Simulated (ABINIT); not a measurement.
A series of runs on BN (Qingsongite).

```xyz
2
Lattice="0.0000 1.8075 1.8075 1.8075 0.0000 1.8075 1.8075 1.8075 0.0000" Properties=species:S:1:pos:R:3 pbc="T T T"
B     0.0000    0.0000    0.0000
N     0.9037    0.9038    0.9037
```

The cell and positions come from the Crystallography Open Database and are kept as given unless a step says otherwise.

One G0W0 run on PBE (8×8×8 mesh, 68 bands, screening to 244.9 eV, Godby-Needs plasmon pole) corrected all points of the mesh. The rows give the highest filled level at some of them and its correction, each set counted from its own valence top. Program: ABINIT 10.8.3.

| k point | PBE level (eV) | correction (eV) |
| --- | --- | --- |
| (-0.250, 0.500, 0.250) | -6.5 | -0.591 |
| (0.500, 0.375, 0.000) | -4.572 | -0.456 |
| (-0.250, 0.375, 0.125) | -4.112 | -0.430 |
| (0.500, 0.250, 0.125) | -2.947 | -0.321 |
| (-0.250, 0.250, 0.000) | -2.095 | -0.229 |
| (0.375, 0.000, 0.000) | -1.726 | -0.190 |
| (0.125, 0.125, 0.000) | -1.109 | -0.116 |

Question: Fit the values against the PBE level by a straight line and predict the withheld point, (-0.375, 0.250, 0.125) (PBE level = -3.45). How good is the prediction?

Least squares: the means are x = -3.294 and y = -0.333 eV; Σ(x − x̄)(y − ȳ) = 1.893 and Σ(x − x̄)² = 21.37, so the slope is 0.08859.

correction: -0.041 +0.0886 x eV, with an r.m.s. residual of 0.018 eV. It predicts -0.347 eV; the run gave -0.360 eV, a miss of −0.013 eV, 3 % of the range of the series. The prediction is good.

A rigid shift has slope zero. Here the highest filled band is stretched by 8.9 %, and over these points the correction spans 0.48 eV.

Limits: not at the basis limit.

Wall times in the study that this comes from, which may hold more runs than are used here (ABINIT, PBE, BN, 2 atoms, cutoff 36 Ha), all on 8 MPI ranks of Arm Neoverse V2, shared host:

| run | k-mesh | bands | screening cutoff | frequencies | wall time |
| --- | --- | --- | --- | --- | --- |
| SCF | 10×10×10 | – | – | – | 2.9 s |
| states at fixed density | 8×8×8 | 76 | – | – | 4.4 s |
| screening | 8×8×8 | 68 | 9 Ha | plasmon pole | 19 s |
| G0W0 self-energy | 8×8×8 | 68 | 9 Ha | plasmon pole | 3.9 min |

Each time is that of one step. Some steps read the files of earlier runs, which need not all be listed here.

[Paths, hosts, dates, memory and timing lines, banners, echoed tables and standing remarks are left out of the program output.]

[Logs are printed without paths, hosts, clocks, repeated set-up lines and the standing remarks that a program may print on its own settings, such as how far it seeks lower states.]

[Runs of the session that timed out or met a known fault of the program may be left out.]

[Hosts, paths, dates, database ids (printed as entryN), source tags and the programs' standing remarks are cut or masked in the printed files.]

[G0W0 gaps are taken among the corrected bands and points alone; a level outside them can change the order at an edge.]

[Where the unnamed code stands beside ABINIT at settings called matched, ABINIT's density can come from a denser mesh and the files from another edition; pairs whose starting gaps differed by over 0.03 eV were left out, so agreement reads better than it is.]
